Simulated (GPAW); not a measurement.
# Angle-resolved view of bilayer T-TaS2, part 2 of 2

How far below the vacuum do the levels of bilayer T-TaS2 lie, and where along the normal do they sit? The plain 1×1 cell leaves out the charge-density wave that the real sheet forms. Spin–orbit coupling is left out of the bands unless a step names it.

GPAW 26.7.0; DFT, LDA, PAW datasets of GPAW, plane waves, scalar-relativistic.

So far, work function, upper face (eV): step 3 (relaxing the atoms) 5.33; step 4 (layer-resolved bands, DOS and potential) 5.33.

## 5. Before relaxation

The unrelaxed cell shows how much of the result comes from relaxation.

The input, run.py:

```python
import json
import numpy as np
from ase import Atoms
from ase.parallel import paropen
from gpaw import GPAW, PW, FermiDirac, Mixer, MixerDif, setup_paths

atoms = Atoms(['S', 'Ta', 'S', 'S', 'Ta', 'S'],
              cell=[[3.381812, 0.0, 0.0], [-1.690906, 2.928736, 0.0], [0.0, 0.0, 24.379711]],
              scaled_positions=[[0.333333, 0.666667, 0.692367], [0.666667, 0.333333, 0.630242], [0.0, 0.0, 0.568072], [0.666667, 0.333333, 0.431928], [0.0, 0.0, 0.369758], [0.333333, 0.666667, 0.307633]],
              pbc=(True, True, True))
params = dict(mode=PW(420),
              xc='LDA',
              kpts={'size': (12, 12, 1), 'gamma': True},
              occupations=FermiDirac(0.05),
              nbands=-8,
              maxiter=200,
              txt='gs.txt',
              mixer=Mixer(0.05, 8, 80))
atoms.calc = calc = GPAW(**params)
atoms.get_potential_energy()
ef = calc.get_fermi_level()
nk, ns = len(calc.get_ibz_k_points()), calc.get_number_of_spins()
out = dict(free=atoms.get_potential_energy(force_consistent=True), ef=ef, nel=calc.get_number_of_electrons(), cell=atoms.cell[:], frac=atoms.get_scaled_positions(wrap=False),
           eig=[[calc.get_eigenvalues(k, s) for k in range(nk)] for s in range(ns)], forces=atoms.get_forces(apply_constraint=False))
out['v'] = calc.get_electrostatic_potential().mean(axis=(0, 1))
out['site_potential'] = calc.get_atomic_electrostatic_potentials()
dos = calc.dos(shift_fermi_level=False)
e = ef + np.arange(-30, 12, 0.05)
out['e'], out['dos'] = e - ef, dos.raw_dos(e, width=0.15)
kpts = [[0.333333, 0.333333, 0.0], [0.316667, 0.316667, 0.0], [0.3, 0.3, 0.0], [0.283333, 0.283333, 0.0], ..., [0.35, 0.3, 0.0]]  # list cut here
bands = calc.fixed_density(kpts=kpts, symmetry='off', txt='bands.txt', convergence={'bands': -2})
out['band_e'] = [[bands.get_eigenvalues(k, s) for k in range(len(kpts))] for s in range(ns)]
bands.write('bands.gpw', mode='all')
with paropen('out.json', 'w') as f:
    json.dump(out, f, default=lambda a: a.tolist())
```

Command:

```sh
OMP_NUM_THREADS=1 mpirun -n 4 gpaw python run.py > run.log
```

The job ended after 5 min (4 MPI ranks of Arm Neoverse V1, shared host).

Numbers from this step:

- free energy: -46.88 eV
- Fermi energy: 0.8696 eV
- work function, upper face: 5.321 eV
- work function, lower face: 5.321 eV
- DOS at the Fermi level: 3.192 states/eV/cell

A(k,E), total over k along the path and E. Zero: Fermi level.

Ten even steps from '_' (0.08 eV⁻¹) to '@' (6.15 eV⁻¹), each cell a mean:
```
..----....::--::__________________..::==**++==--====****--..
##==....____..::--..__________..::==**++--..______....--####
****++--::......::--::..__..::==**++::..______________..--**
..--==**++========++++------++**::..__________________::--..
______..--======++++##%%##%%**--..__________________::--..__
__________......::::::==##++----==::..____________::::______
____________________..--##==......------::......::::________
__________________..--##++**==........::----====::__________
____________..::::==**::..::++++==::........::::..__________
________..--==--++**++::::::==++++####++========::__________
____..::--::..--++++--::....::==::::--++==------==--::..____
::--==--::..======....::::::....--......::------==**++==--::
%%##++--==##**==::......::......==--::::::::......--++++##%%
++****%%%%==::--====++**##**++====**====++****++++**####****
..::++++++====--::--==--::--==--::::========++++++++==++::..
--==--::::==++====--..______..::======++----========----==--
@@**++++**##**++--..__________..::====----::::....::--==**@@
==++======::..::--::::......::::--::::==::..________..::====
__......________..::::::::::::::..____..--::..____..::--..__
______________________......______________::--------::______
____________________________________________......__________
____________________________________________________________
```
Columns: k along the path (Å⁻¹) from 0 to 2.93; rows upwards: E (eV) from -7.7 to 2.34.

Peaks of A(k,E) at the labelled points: for each region the eleven nearest the zero at most, each over 6 % of that point's highest, and the highest may be left out; weight and spread sum the levels within three half widths or 0.3 eV, so near peaks share levels. Peaks of the spectral function, the first 40 of 54 rows:

| point | weight on | E (eV) | A (1/eV) | weight near the peak | rms spread of levels (eV) |
| --- | --- | --- | --- | --- | --- |
| K | total | -5.26 | 7.984 | 6 | 0.099 |
| K | total | -3.56 | 6.733 | 6 | 0.166 |
| K | total | 1.58 | 6.474 | 6 | 0.191 |
| K | top | -5.24 | 2.473 | 1.813 | 0.095 |
| K | top | -3.54 | 2.327 | 1.868 | 0.143 |
| K | top | 1.26 | 1.93 | 2.356 | 0.194 |
| K | top | 1.58 | 2.483 | 2.356 | 0.194 |
| K | middle | -5.3 | 2.653 | 2.04 | 0.105 |
| K | middle | -3.64 | 2.08 | 2.065 | 0.198 |
| K | middle | -3.28 | 1.964 | 2.065 | 0.198 |
| K | middle | 1.58 | 1.272 | 1.05 | 0.167 |
| Γ | total | -6.34 | 2.007 | 2 | 0.194 |
| Γ | total | -5.98 | 2.028 | 2 | 0.194 |
| Γ | total | -3.9 | 6.523 | 4 | 0.004 |
| Γ | total | -2.92 | 2.054 | 1 | 0 |
| Γ | total | -2.16 | 1.983 | 1 | 0 |
| Γ | total | -0.76 | 6.867 | 4 | 0.017 |
| Γ | total | 0.04 | 7.465 | 5 | 0.113 |
| Γ | top | -6.32 | 0.693 | 0.717 | 0.193 |
| Γ | top | -5.98 | 0.752 | 0.717 | 0.193 |
| Γ | top | -3.9 | 2.345 | 1.442 | 0.004 |
| Γ | top | -2.92 | 0.638 | 0.302 | 0 |
| Γ | top | -2.16 | 0.635 | 0.32 | 0 |
| Γ | top | -0.76 | 1.906 | 1.074 | 0.017 |
| Γ | top | 0.04 | 2.929 | 1.964 | 0.106 |
| Γ | middle | -6.34 | 0.572 | 0.525 | 0.192 |
| Γ | middle | -6 | 0.486 | 0.525 | 0.192 |
| Γ | middle | -3.9 | 1.484 | 0.901 | 0.004 |
| Γ | middle | -2.92 | 0.665 | 0.342 | 0 |
| Γ | middle | -2.16 | 0.602 | 0.302 | 0 |
| Γ | middle | -0.76 | 2.761 | 1.687 | 0.017 |
| Γ | middle | 0.04 | 1.145 | 0.758 | 0.135 |
| Γ | middle | 0.66 | 0.79 | 0.62 | 0.184 |
| M | total | -6.7 | 3.164 | 2 | 0.037 |
| M | total | -4.78 | 3.716 | 3 | 0.207 |
| M | total | -3.92 | 4.512 | 4 | 0.195 |
| M | total | -2.76 | 3.569 | 2 | 0.026 |
| M | total | -1.96 | 3.528 | 2 | 0.033 |
| M | total | -1.06 | 3.137 | 2 | 0.064 |
| M | total | 2.3 | 3.617 | 4 | 0.266 |

From the Fermi level. The planar mean, electrostatic potential by z:

| z (Å) | planar mean, electrostatic potential (eV) |
| --- | --- |
| 0.0 | 5.32 |
| 0.5 | 5.32 |
| 1.0 | 5.32 |
| 1.5 | 5.32 |
| 2.0 | 5.32 |
| 2.5 | 5.32 |
| 3.0 | 5.32 |
| 3.5 | 5.32 |
| 4.0 | 5.32 |
| 4.5 | 5.32 |
| 5.0 | 5.30 |
| 5.5 | 5.24 |
| 6.0 | 4.93 |
| 6.5 | 3.40 |
| 7.0 | -3.46 |
| 7.5 | -16.4 |
| 8.0 | -7.56 |
| 8.5 | -11.1 |
| 9.0 | -20.4 |
| 9.5 | -11.8 |
| 10.0 | -7.26 |
| 10.5 | -16.3 |
| 11.0 | -4.25 |
| 11.5 | 3.22 |
| 12.0 | 4.87 |
| 12.5 | 4.70 |
| 13.0 | 2.26 |
| 13.5 | -7.74 |
| 14.0 | -14.9 |
| 14.5 | -6.68 |
| 15.0 | -14.8 |
| 15.5 | -19.5 |
| 16.0 | -8.73 |
| 16.5 | -9.57 |
| 17.0 | -14.7 |
| 17.5 | -0.918 |
| 18.0 | 4.00 |
| 18.5 | 5.06 |
| 19.0 | 5.27 |
| 19.5 | 5.31 |
| 20.0 | 5.32 |
| 20.5 | 5.32 |
| 21.0 | 5.32 |
| 21.5 | 5.32 |
| 22.0 | 5.32 |
| 22.5 | 5.32 |
| 23.0 | 5.32 |
| 23.5 | 5.32 |
| 24.0 | 5.32 |

The DOS has structure finer than the step of the table below, so its rows give means over 0.5 eV, whole bins alone (the curve runs from -15.9 to 3.05 eV). Peaks (eV: height): -13.05: 10.1, -5.05: 8.06, -3.85: 11.3, -2.55: 6.98, 1.55: 4.44, 2.15: 5.34, 2.55: 5.50.

The DOS by E, zero at the Fermi level; means over each step:

E (eV), DOS (states/eV/cell) and a bar:
```
    -15.5        0.0 
    -15.0        0.0 
    -14.5        0.8 ###
    -14.0        1.2 ####
    -13.5        2.3 ########
    -13.0        8.5 ##############################
    -12.5        3.3 ############
    -12.0        0.0 
    -11.5        0.0 
    -11.0        0.0 
    -10.5        0.0 
    -10.0        0.0 
     -9.5        0.0 
     -9.0        0.0 
     -8.5        0.0 
     -8.0        0.0 
     -7.5        0.0 
     -7.0        0.1 
     -6.5        1.5 #####
     -6.0        2.9 ##########
     -5.5        3.7 #############
     -5.0        6.6 #######################
     -4.5        4.1 ##############
     -4.0        8.5 ##############################
     -3.5        6.2 ######################
     -3.0        3.3 ############
     -2.5        5.8 ####################
     -2.0        3.9 ##############
     -1.5        1.2 ####
     -1.0        1.1 ####
     -0.5        2.2 ########
      0.0        3.1 ###########
      0.5        2.4 #########
      1.0        3.3 ############
      1.5        3.6 #############
      2.0        3.9 ##############
      2.5        4.3 ###############
```

Levels are drawn here with a half width of 0.2 eV, so heights of A(k,E) don't compare between steps with other widths.

Side by side:

| quantity | this run | base run | difference |
| --- | --- | --- | --- |
| work function, upper face (eV) | 5.3208 | 5.3302 | -0.00940 |
| work function, lower face (eV) | 5.3208 | 5.3302 | -0.00940 |
| DOS at the Fermi level (states/eV/cell) | 3.192 | 2.81 | 0.382 |

## 6. Other settings

This step: DFT, LDA, PAW datasets of GPAW, plane waves, scalar-relativistic; changed: kpts = [8, 8, 1] (GPAW 26.7.0).

Other settings are tried.

The input, run.py:

```python
import json
import numpy as np
from ase import Atoms
from ase.parallel import paropen
from gpaw import GPAW, PW, FermiDirac, Mixer, MixerDif, setup_paths

atoms = Atoms(['S', 'Ta', 'S', 'S', 'Ta', 'S'],
              cell=[[3.294914, 1e-06, 0.0], [-1.647456, 2.853476, 0.0], [0.0, 0.0, 24.379711]],
              scaled_positions=[[0.333332, 0.666656, 0.683671], [0.666668, 0.333337, 0.620902], [7e-06, -1.6e-05, 0.558226], [0.666666, 0.33334, 0.441845], [2e-06, -7e-06, 0.379118], [0.333327, 0.666681, 0.316298]],
              pbc=(True, True, True))
params = dict(mode=PW(420),
              xc='LDA',
              kpts={'size': (8, 8, 1), 'gamma': True},
              occupations=FermiDirac(0.05),
              nbands=-8,
              maxiter=200,
              txt='gs.txt',
              mixer=Mixer(0.05, 8, 80))
atoms.calc = calc = GPAW(**params)
atoms.get_potential_energy()
ef = calc.get_fermi_level()
nk, ns = len(calc.get_ibz_k_points()), calc.get_number_of_spins()
out = dict(free=atoms.get_potential_energy(force_consistent=True), ef=ef, nel=calc.get_number_of_electrons(), cell=atoms.cell[:], frac=atoms.get_scaled_positions(wrap=False),
           eig=[[calc.get_eigenvalues(k, s) for k in range(nk)] for s in range(ns)], forces=atoms.get_forces(apply_constraint=False))
out['v'] = calc.get_electrostatic_potential().mean(axis=(0, 1))
dos = calc.dos(shift_fermi_level=False)
e = ef + np.arange(-30, 12, 0.05)
out['e'], out['dos'] = e - ef, dos.raw_dos(e, width=0.15)
with paropen('out.json', 'w') as f:
    json.dump(out, f, default=lambda a: a.tolist())
```

Wall time 39 s (4 MPI ranks); 2.6 min of CPU time.

The run finished with changed settings (kpts = [8, 8, 1]); it serves as a test.

Side by side:

| quantity | this run | sound run | difference |
| --- | --- | --- | --- |
| free energy (eV) | -46.982 | -47.022 | 0.0395 |
| Fermi energy (eV) | 1.0980 | 1.1497 | -0.0517 |
| work function, upper face (eV) | 5.3821 | 5.3302 | 0.0519 |
| work function, lower face (eV) | 5.3821 | 5.3302 | 0.0519 |
| DOS at the Fermi level (states/eV/cell) | 4.042 | 2.81 | 1.23 |

The two runs differ clearly in the work function, upper face: 5.38 eV against 5.33 eV.

## 7. What came out

```yaml
work_function: 5.33 eV
```

The Fermi level of bilayer T-TaS2 lies 5.33 eV below the vacuum. With the starting cell and positions, the work function stays within 0.02 eV. The run has no spin polarisation and ends without a clear gap; magnetic or distorted states weren't searched for. The structure comes from a computed Materials Project entry, not from a measurement. This material forms a charge-density wave below an ordering temperature, which the 1×1 cell can't hold. Small or evenly spaced maxima in the DOS and spectra can be ripples of the k-mesh. Spin–orbit coupling is left out, which matters for the heavy atoms here.

[Logs are printed without paths, hosts, clocks, repeated set-up lines and the standing remarks that a program may print on its own settings, such as how far it seeks lower states.]

[Hosts, paths, dates, database ids (printed as entryN), source tags and the programs' standing remarks are cut or masked in the printed files.]

[Maps of the electrostatic potential energy from the unnamed code leave out the sawtooth potential of an applied field or a dipole correction, so their vacuum need not be flat; work functions include it.]
